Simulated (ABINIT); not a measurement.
# GaAs (F-43m): a self-consistent loop beyond G0W0, cycle by cycle

Wanted: G0W0 and self-consistent gaps of GaAs (F-43m), with the cost of the cycles.

Calculated with ABINIT 10.8.3; PBE and many-body steps on it, plane waves.

**Experimental background.**

- Gap 1.51 eV: band-edge emission energy from PL (direct gap at Gamma); photoluminescence, 633 nm excitation; 77 K; bulk crystal (MBE GaAs matrix around a thin InAs wetting layer on semi-insulating GaAs (100)) (“Photoluminescence of InAs/GaAs quantum dots under direct two-photon excitation”, 2020, pmc:7331710).

- Gap 1.412 ± 0.01 eV: direct gap E0 at Gamma from ellipsometry; variable-angle spectroscopic ellipsometry, parametric critical-point fit; 300 K; bulk crystal (semi-insulating GaAs(001) reference substrate with native oxide) (“Evidence of valence band perturbations in GaAsN/GaAs(001): A combined variable-angle spectroscopic ellipsometry and modulated photoreflectance investigation”, 2008, arxiv:0805.2212).

- Gap 1.42 eV: band-edge photoluminescence emission energy of the GaAs substrate; time-integrated photoluminescence; 300 K; bulk crystal ((001) GaAs substrate beneath GaBiAs epilayers) (“Investigation of the anisotropic electron g factor as a probe of the electronic structure of GaBixAs1-x/GaAs epilayers”, 2014, arxiv:1409.8467).

- Gap 1.418 ± 0.005 eV: direct gap E0 at Gamma from PR; modulated photoreflectance, low-field lineshape fit; 300 K; bulk crystal (semi-insulating GaAs(001) reference substrate) (“Evidence of valence band perturbations in GaAsN/GaAs(001): A combined variable-angle spectroscopic ellipsometry and modulated photoreflectance investigation”, 2008, arxiv:0805.2212).

Most raw output is cut from this account.

**1. The structure**

Symmetry: F-43m, No. 216, cubic system. The conventional cell has a = 5.654 Å, b = 5.654 Å, c = 5.654 Å, α = 90.00°, β = 90.00°, γ = 90.00°. Nearest to Ga lie 4 As at 2.45 Å. Nearest to As lie 4 Ga at 2.45 Å. Farther neighbours are not listed.

The cell and positions come from the Crystallography Open Database and are kept as given unless a step says otherwise.

**2. Empty states on the mesh, 4×4×4 mesh, 103 bands**

This step: ABINIT 10.8.3; DFT, PBE, plane waves, norm-conserving pseudopotentials.

The sums over transitions need many empty states on a uniform mesh; this step solves for them.

File run.abi:

```
acell 3*1.0 Angstrom
rprim 
  0.000000000000 2.826850000000 2.826850000000
  2.826850000000 0.000000000000 2.826850000000
  2.826850000000 2.826850000000 -0.000000000000
ntypat 2
znucl 31 33
natom 2
typat 1 2
xred 
  0.000000000000 0.000000000000 0.000000000000
  0.250000000000 0.250000000000 0.250000000000
pp_dirpath "pseudos"
pseudos "Ga.upf, As.upf"
ecut 45
ngkpt 4 4 4
nshiftk 1
shiftk 0 0 0
kptopt 1
chksymbreak 0
iscf -2
irdden 1
istwfk *1
nband 103
nbdbuf 8
tolwfr 1e-09
nstep 60
prtvol 0
indata_prefix "in"
outdata_prefix "out"
tmpdata_prefix "tmp"
```

On the command line:

```
OMP_NUM_THREADS=1 mpirun -n 4 abinit run.abi > log
```

Elapsed: 26 s, on 4 MPI ranks of Intel Xeon Platinum 8488C (Sapphire Rapids), shared host; peak memory 0.38 GiB; 1.7 min of CPU time.

This step gave:

* gap: 0.5078 eV
* k of the valence top: 0, 0, 0
* k of the conduction bottom: 0, 0, 0
* least direct gap: 0.5078 eV
* k points computed: 8
* lowest point of the top converged band, above the valence top: 70.7099 eV

On this mesh the gap is 0.508 eV.

The density comes from a self-consistent run that is not shown.

**3. Screening, 4×4×4 mesh, 95 bands, screening to 136.1 eV**

The RPA dielectric matrix is built and inverted for each q.

This step: RPA screening on PBE, plane waves, norm-conserving pseudopotentials.

run.abi: that of step 2 with these lines changed.

```diff
@@ -20,10 +20,11 @@
 chksymbreak 0
-iscf -2
-irdden 1
 istwfk *1
-nband 103
-nbdbuf 8
-tolwfr 1e-09
-nstep 60
-prtvol 0
+occopt 1
+irdwfk 1
+optdriver 3
+nband 95
+ecuteps 5
+inclvkb 2
+awtr 1
+symchi 1
 indata_prefix "in"
```

Wall time 38 s (4 MPI ranks); peak memory 1.1 GiB; 2.5 min of CPU time.

Numbers from this step:

| Quantity | Value |
| --- | --- |
| ε∞ with local fields, on this mesh, along the program's q direction | 140.4 |
| the same without local fields | 149.6 |
| plasma frequency | 36.65 eV |
| plane waves in the screening matrix | 169 |

Local fields lower ε∞ by 6 %. The value itself is an artefact of the mesh, where one narrow direct gap carries too much weight.

**4. G0W0**

The self-energy is evaluated for the states that the input lists, and the levels follow from it, in one-shot runs by the linearised quasiparticle equation.

This step: G0W0 on PBE, plane waves, norm-conserving pseudopotentials.

run.abi: that of step 3 with these lines changed.

```diff
@@ -23,8 +23,15 @@
 irdwfk 1
-optdriver 3
+optdriver 4
 nband 95
+gwcalctyp 0
+ecutsigx 45
+symsigma 1
+nkptgw 1
+kptgw 
+  0.0000000000 0.0000000000 0.0000000000
+bdgw 
+  20 26
 ecuteps 5
-inclvkb 2
-awtr 1
-symchi 1
+irdscr 1
+ppmodel 1
 indata_prefix "in"
```

It took 5.4 s on 4 MPI ranks; peak memory 0.78 GiB.

This step gave:

* G0W0 gap on the points computed: 1.150 eV
* starting gap on the mesh: 0.5078 eV
* k of the valence top: 0, 0, 0
* k of the conduction bottom: 0, 0, 0
* Z at the valence top: 0.798
* Z at the conduction bottom: 0.802
* least direct G0W0 gap on the computed points: 1.150 eV

The gap on the mesh goes from 0.51 eV to 1.15 eV, a correction of +0.64 eV.

**5. Self-consistent COHSEX, cycle 1**

This step: self-consistent COHSEX on PBE, plane waves, norm-conserving pseudopotentials.

run.abi: that of step 4 with these lines changed.

```diff
@@ -25,13 +25,27 @@
 nband 95
-gwcalctyp 0
+gwcalctyp 27
 ecutsigx 45
-symsigma 1
-nkptgw 1
+symsigma 0
+nkptgw 8
 kptgw 
   0.0000000000 0.0000000000 0.0000000000
+  0.2500000000 0.0000000000 0.0000000000
+  0.5000000000 0.0000000000 0.0000000000
+  0.2500000000 0.2500000000 0.0000000000
+  0.5000000000 0.2500000000 0.0000000000
+  -0.2500000000 0.2500000000 0.0000000000
+  0.5000000000 0.5000000000 0.0000000000
+  -0.2500000000 0.5000000000 0.2500000000
 bdgw 
-  20 26
+  20 32
+  20 32
+  20 32
+  20 32
+  20 32
+  20 32
+  20 32
+  20 32
 ecuteps 5
 irdscr 1
-ppmodel 1
+rhoqpmix 0.3
 indata_prefix "in"
```

It took 82 s on 4 MPI ranks; peak memory 1.4 GiB; 5.5 min of CPU time.

Numbers from this step:

| Quantity | Value |
| --- | --- |
| quasiparticle gap on the mesh | 1.418 eV |
| gap of the density functional on the mesh | 0.5078 eV |
| k of the valence top | 0, 0, 0 |
| k of the conduction bottom | 0, 0, 0 |
| Z at the valence top | 1 |
| Z at the conduction bottom | 1 |
| least direct quasiparticle gap on the computed points | 1.418 eV |

Against G0W0 in ABINIT (4×4×4 mesh, 95 bands, screening to 136.1 eV, Godby-Needs plasmon pole), the gap moves by +0.268 eV.

**6. Screening, 4×4×4 mesh, 95 bands, screening to 136.1 eV**

This step: RPA screening on PBE, plane waves, norm-conserving pseudopotentials.

File run.abi:

```
acell 3*1.0 Angstrom
rprim 
  0.000000000000 2.826850000000 2.826850000000
  2.826850000000 0.000000000000 2.826850000000
  2.826850000000 2.826850000000 -0.000000000000
ntypat 2
znucl 31 33
natom 2
typat 1 2
xred 
  0.000000000000 0.000000000000 0.000000000000
  0.250000000000 0.250000000000 0.250000000000
pp_dirpath "pseudos"
pseudos "Ga.upf, As.upf"
ecut 45
ngkpt 4 4 4
nshiftk 1
shiftk 0 0 0
kptopt 1
chksymbreak 0
istwfk *1
occopt 1
irdwfk 1
optdriver 3
nband 95
ecuteps 5
inclvkb 2
awtr 1
symchi 1
gwcalctyp 27
nfreqre 1
nfreqim 0
mbpt_sciss 1.014 eV
nqptdm 1
qptdm 
  0 0 0
indata_prefix "in"
outdata_prefix "out"
tmpdata_prefix "tmp"
```

The job ended after 8.1 s (4 MPI ranks; peak memory 0.87 GiB).

Numbers from this step:

```yaml
eps_infinity_with_local_fields_on_this_mesh_along_the_program_s_q_direction: 57.90
the_same_without_local_fields: 60.14
plasma_frequency: 36.65 eV
plane_waves_in_the_screening_matrix: 169
```

This screening uses the functional's bands under a rigid shift, the mean opening of the cycle before.

**7. Screening, 4×4×4 mesh, 95 bands, screening to 136.1 eV**

This step: RPA screening on PBE from quasiparticle energies and orbitals, plane waves, norm-conserving pseudopotentials.

run.abi: that of step 6 with these lines changed.

```diff
@@ -32,6 +32,12 @@
 nfreqim 0
-mbpt_sciss 1.014 eV
-nqptdm 1
+irdqps 1
+nqptdm 7
 qptdm 
-  0 0 0
+  0.2500000000 0.0000000000 0.0000000000
+  0.5000000000 0.0000000000 0.0000000000
+  0.2500000000 0.2500000000 0.0000000000
+  0.5000000000 0.2500000000 0.0000000000
+  -0.2500000000 0.2500000000 0.0000000000
+  0.5000000000 0.5000000000 0.0000000000
+  -0.2500000000 0.5000000000 0.2500000000
 indata_prefix "in"
```

File mrgscr.stdin:

```
2
merged
q0_SCR
out_SCR
1
```

On the command line:

```
OMP_NUM_THREADS=1 mpirun -n 4 abinit run.abi > log; mrgscr < mrgscr.stdin
```

Elapsed: 32 s, on 4 MPI ranks; peak memory 1.1 GiB; 2.1 min of CPU time.

This step gave:

- plasma frequency: 36.65 eV
- plane waves in the screening matrix: 169

This screening reads the quasiparticle levels of the cycle before.

**8. Self-consistent COHSEX, cycle 2**

The corrected levels of the last cycle go back in.

This step: self-consistent COHSEX on PBE, plane waves, norm-conserving pseudopotentials.

run.abi: that of step 7 with these lines changed.

```diff
@@ -23,14 +23,10 @@
 irdwfk 1
-optdriver 3
+optdriver 4
 nband 95
-ecuteps 5
-inclvkb 2
-awtr 1
-symchi 1
 gwcalctyp 27
-nfreqre 1
-nfreqim 0
-irdqps 1
-nqptdm 7
-qptdm 
+ecutsigx 45
+symsigma 0
+nkptgw 8
+kptgw 
+  0.0000000000 0.0000000000 0.0000000000
   0.2500000000 0.0000000000 0.0000000000
@@ -42,2 +38,15 @@
   -0.2500000000 0.5000000000 0.2500000000
+bdgw 
+  20 32
+  20 32
+  20 32
+  20 32
+  20 32
+  20 32
+  20 32
+  20 32
+ecuteps 5
+irdscr 1
+irdqps 1
+rhoqpmix 0.3
 indata_prefix "in"
```

On the command line:

```
OMP_NUM_THREADS=1 mpirun -n 4 abinit run.abi > log
```

The job ended after 79 s (4 MPI ranks; peak memory 1.4 GiB).

This step gave:

| Property | Result |
| --- | --- |
| quasiparticle gap on the mesh | 1.604 eV |
| gap of the density functional on the mesh | 0.5078 eV |
| k of the valence top | 0, 0, 0 |
| k of the conduction bottom | 0, 0, 0 |
| least direct quasiparticle gap on the computed points | 1.604 eV |

Against the cycle before, the gap moves by +0.186 eV.

**9. Screening, 4×4×4 mesh, 95 bands, screening to 136.1 eV**

This step: RPA screening on PBE, plane waves, norm-conserving pseudopotentials.

File run.abi:

```
acell 3*1.0 Angstrom
rprim 
  0.000000000000 2.826850000000 2.826850000000
  2.826850000000 0.000000000000 2.826850000000
  2.826850000000 2.826850000000 -0.000000000000
ntypat 2
znucl 31 33
natom 2
typat 1 2
xred 
  0.000000000000 0.000000000000 0.000000000000
  0.250000000000 0.250000000000 0.250000000000
pp_dirpath "pseudos"
pseudos "Ga.upf, As.upf"
ecut 45
ngkpt 4 4 4
nshiftk 1
shiftk 0 0 0
kptopt 1
chksymbreak 0
istwfk *1
occopt 1
irdwfk 1
optdriver 3
nband 95
ecuteps 5
inclvkb 2
awtr 1
symchi 1
gwcalctyp 27
nfreqre 1
nfreqim 0
mbpt_sciss 1.208 eV
nqptdm 1
qptdm 
  0 0 0
indata_prefix "in"
outdata_prefix "out"
tmpdata_prefix "tmp"
```

Wall time 7.6 s (4 MPI ranks); peak memory 0.94 GiB; 29 s of CPU time.

Numbers from this step:

```yaml
eps_infinity_with_local_fields_on_this_mesh_along_the_program_s_q_direction: 52.65
the_same_without_local_fields: 54.61
plasma_frequency: 36.65 eV
plane_waves_in_the_screening_matrix: 169
```

This screening uses the functional's bands under a rigid shift, the mean opening of the cycle before.

**10. Screening, 4×4×4 mesh, 95 bands, screening to 136.1 eV**

This step: RPA screening on PBE from quasiparticle energies and orbitals, plane waves, norm-conserving pseudopotentials.

run.abi: that of step 9 with these lines changed.

```diff
@@ -32,6 +32,12 @@
 nfreqim 0
-mbpt_sciss 1.208 eV
-nqptdm 1
+irdqps 1
+nqptdm 7
 qptdm 
-  0 0 0
+  0.2500000000 0.0000000000 0.0000000000
+  0.5000000000 0.0000000000 0.0000000000
+  0.2500000000 0.2500000000 0.0000000000
+  0.5000000000 0.2500000000 0.0000000000
+  -0.2500000000 0.2500000000 0.0000000000
+  0.5000000000 0.5000000000 0.0000000000
+  -0.2500000000 0.5000000000 0.2500000000
 indata_prefix "in"
```

mrgscr.stdin is that of step 7.

On the command line:

```
OMP_NUM_THREADS=1 mpirun -n 4 abinit run.abi > log; mrgscr < mrgscr.stdin
```

Run time: 32 s. Hardware: 4 MPI ranks; peak memory 1.1 GiB.

Numbers from this step:

```
plasma frequency                    : 36.65 eV
plane waves in the screening matrix : 169
```

This screening reads the quasiparticle levels of the cycle before.

**11. Self-consistent COHSEX, cycle 3**

This step: self-consistent COHSEX on PBE, plane waves, norm-conserving pseudopotentials.

run.abi: that of step 10 with these lines changed.

```diff
@@ -23,14 +23,10 @@
 irdwfk 1
-optdriver 3
+optdriver 4
 nband 95
-ecuteps 5
-inclvkb 2
-awtr 1
-symchi 1
 gwcalctyp 27
-nfreqre 1
-nfreqim 0
-irdqps 1
-nqptdm 7
-qptdm 
+ecutsigx 45
+symsigma 0
+nkptgw 8
+kptgw 
+  0.0000000000 0.0000000000 0.0000000000
   0.2500000000 0.0000000000 0.0000000000
@@ -42,2 +38,15 @@
   -0.2500000000 0.5000000000 0.2500000000
+bdgw 
+  20 32
+  20 32
+  20 32
+  20 32
+  20 32
+  20 32
+  20 32
+  20 32
+ecuteps 5
+irdscr 1
+irdqps 1
+rhoqpmix 0.3
 indata_prefix "in"
```

On the command line:

```
OMP_NUM_THREADS=1 mpirun -n 4 abinit run.abi > log
```

Elapsed: 79 s, on 4 MPI ranks; peak memory 1.4 GiB; 5.3 min of CPU time.

This step gave:

```yaml
quasiparticle_gap_on_the_mesh: 1.629 eV
gap_of_the_density_functional_on_the_mesh: 0.5078 eV
k_of_the_valence_top: 0, 0, 0
k_of_the_conduction_bottom: 0, 0, 0
least_direct_quasiparticle_gap_on_the_computed_points: 1.629 eV
```

Against the cycle before, the gap moves by +0.025 eV.

**12. Screening, 4×4×4 mesh, 95 bands, screening to 136.1 eV**

This step: RPA screening on PBE, plane waves, norm-conserving pseudopotentials.

File run.abi:

```
acell 3*1.0 Angstrom
rprim 
  0.000000000000 2.826850000000 2.826850000000
  2.826850000000 0.000000000000 2.826850000000
  2.826850000000 2.826850000000 -0.000000000000
ntypat 2
znucl 31 33
natom 2
typat 1 2
xred 
  0.000000000000 0.000000000000 0.000000000000
  0.250000000000 0.250000000000 0.250000000000
pp_dirpath "pseudos"
pseudos "Ga.upf, As.upf"
ecut 45
ngkpt 4 4 4
nshiftk 1
shiftk 0 0 0
kptopt 1
chksymbreak 0
istwfk *1
occopt 1
irdwfk 1
optdriver 3
nband 95
ecuteps 5
inclvkb 2
awtr 1
symchi 1
gwcalctyp 27
nfreqre 1
nfreqim 0
mbpt_sciss 1.235 eV
nqptdm 1
qptdm 
  0 0 0
indata_prefix "in"
outdata_prefix "out"
tmpdata_prefix "tmp"
```

It took 7.6 s on 4 MPI ranks; peak memory 0.96 GiB; 29 s of CPU time.

This step gave:

| Property | Result |
| --- | --- |
| ε∞ with local fields, on this mesh, along the program's q direction | 52.00 |
| the same without local fields | 53.93 |
| plasma frequency | 36.65 eV |
| plane waves in the screening matrix | 169 |

This screening uses the functional's bands under a rigid shift, the mean opening of the cycle before.

**13. Screening, 4×4×4 mesh, 95 bands, screening to 136.1 eV**

This step: RPA screening on PBE from quasiparticle energies and orbitals, plane waves, norm-conserving pseudopotentials.

run.abi: that of step 12 with these lines changed.

```diff
@@ -32,6 +32,12 @@
 nfreqim 0
-mbpt_sciss 1.235 eV
-nqptdm 1
+irdqps 1
+nqptdm 7
 qptdm 
-  0 0 0
+  0.2500000000 0.0000000000 0.0000000000
+  0.5000000000 0.0000000000 0.0000000000
+  0.2500000000 0.2500000000 0.0000000000
+  0.5000000000 0.2500000000 0.0000000000
+  -0.2500000000 0.2500000000 0.0000000000
+  0.5000000000 0.5000000000 0.0000000000
+  -0.2500000000 0.5000000000 0.2500000000
 indata_prefix "in"
```

mrgscr.stdin is that of step 10.

On the command line:

```
OMP_NUM_THREADS=1 mpirun -n 4 abinit run.abi > log; mrgscr < mrgscr.stdin
```

Elapsed: 32 s, on 4 MPI ranks; peak memory 1.1 GiB.

Numbers from this step:

| Quantity | Value |
| --- | --- |
| plasma frequency | 36.65 eV |
| plane waves in the screening matrix | 169 |

This screening reads the quasiparticle levels of the cycle before.

**14. Self-consistent COHSEX, cycle 4**

This step: self-consistent COHSEX on PBE, plane waves, norm-conserving pseudopotentials.

run.abi: that of step 13 with these lines changed.

```diff
@@ -23,14 +23,10 @@
 irdwfk 1
-optdriver 3
+optdriver 4
 nband 95
-ecuteps 5
-inclvkb 2
-awtr 1
-symchi 1
 gwcalctyp 27
-nfreqre 1
-nfreqim 0
-irdqps 1
-nqptdm 7
-qptdm 
+ecutsigx 45
+symsigma 0
+nkptgw 8
+kptgw 
+  0.0000000000 0.0000000000 0.0000000000
   0.2500000000 0.0000000000 0.0000000000
@@ -42,2 +38,15 @@
   -0.2500000000 0.5000000000 0.2500000000
+bdgw 
+  20 32
+  20 32
+  20 32
+  20 32
+  20 32
+  20 32
+  20 32
+  20 32
+ecuteps 5
+irdscr 1
+irdqps 1
+rhoqpmix 0.3
 indata_prefix "in"
```

On the command line:

```
OMP_NUM_THREADS=1 mpirun -n 4 abinit run.abi > log
```

Run time: 77 s. Hardware: 4 MPI ranks; peak memory 1.4 GiB; 5.1 min of CPU time.

Numbers from this step:

* quasiparticle gap on the mesh: 1.618 eV
* gap of the density functional on the mesh: 0.5078 eV
* k of the valence top: 0, 0, 0
* k of the conduction bottom: 0, 0, 0
* least direct quasiparticle gap on the computed points: 1.618 eV

Against the cycle before, the gap moves by −0.011 eV.

(Part 1 of 2 ends here.)

[Paths, hosts, dates, memory and timing lines, banners, echoed tables and standing remarks are left out of the program output.]

[Logs are printed without paths, hosts, clocks, repeated set-up lines and the standing remarks that a program may print on its own settings, such as how far it seeks lower states.]

[Runs of the session that timed out or met a known fault of the program may be left out.]

[Hosts, paths, dates, database ids (printed as entryN), source tags and the programs' standing remarks are cut or masked in the printed files.]

[G0W0 gaps are taken among the corrected bands and points alone; a level outside them can change the order at an edge.]

[Where the unnamed code stands beside ABINIT at settings called matched, ABINIT's density can come from a denser mesh and the files from another edition; pairs whose starting gaps differed by over 0.03 eV were left out, so agreement reads better than it is.]
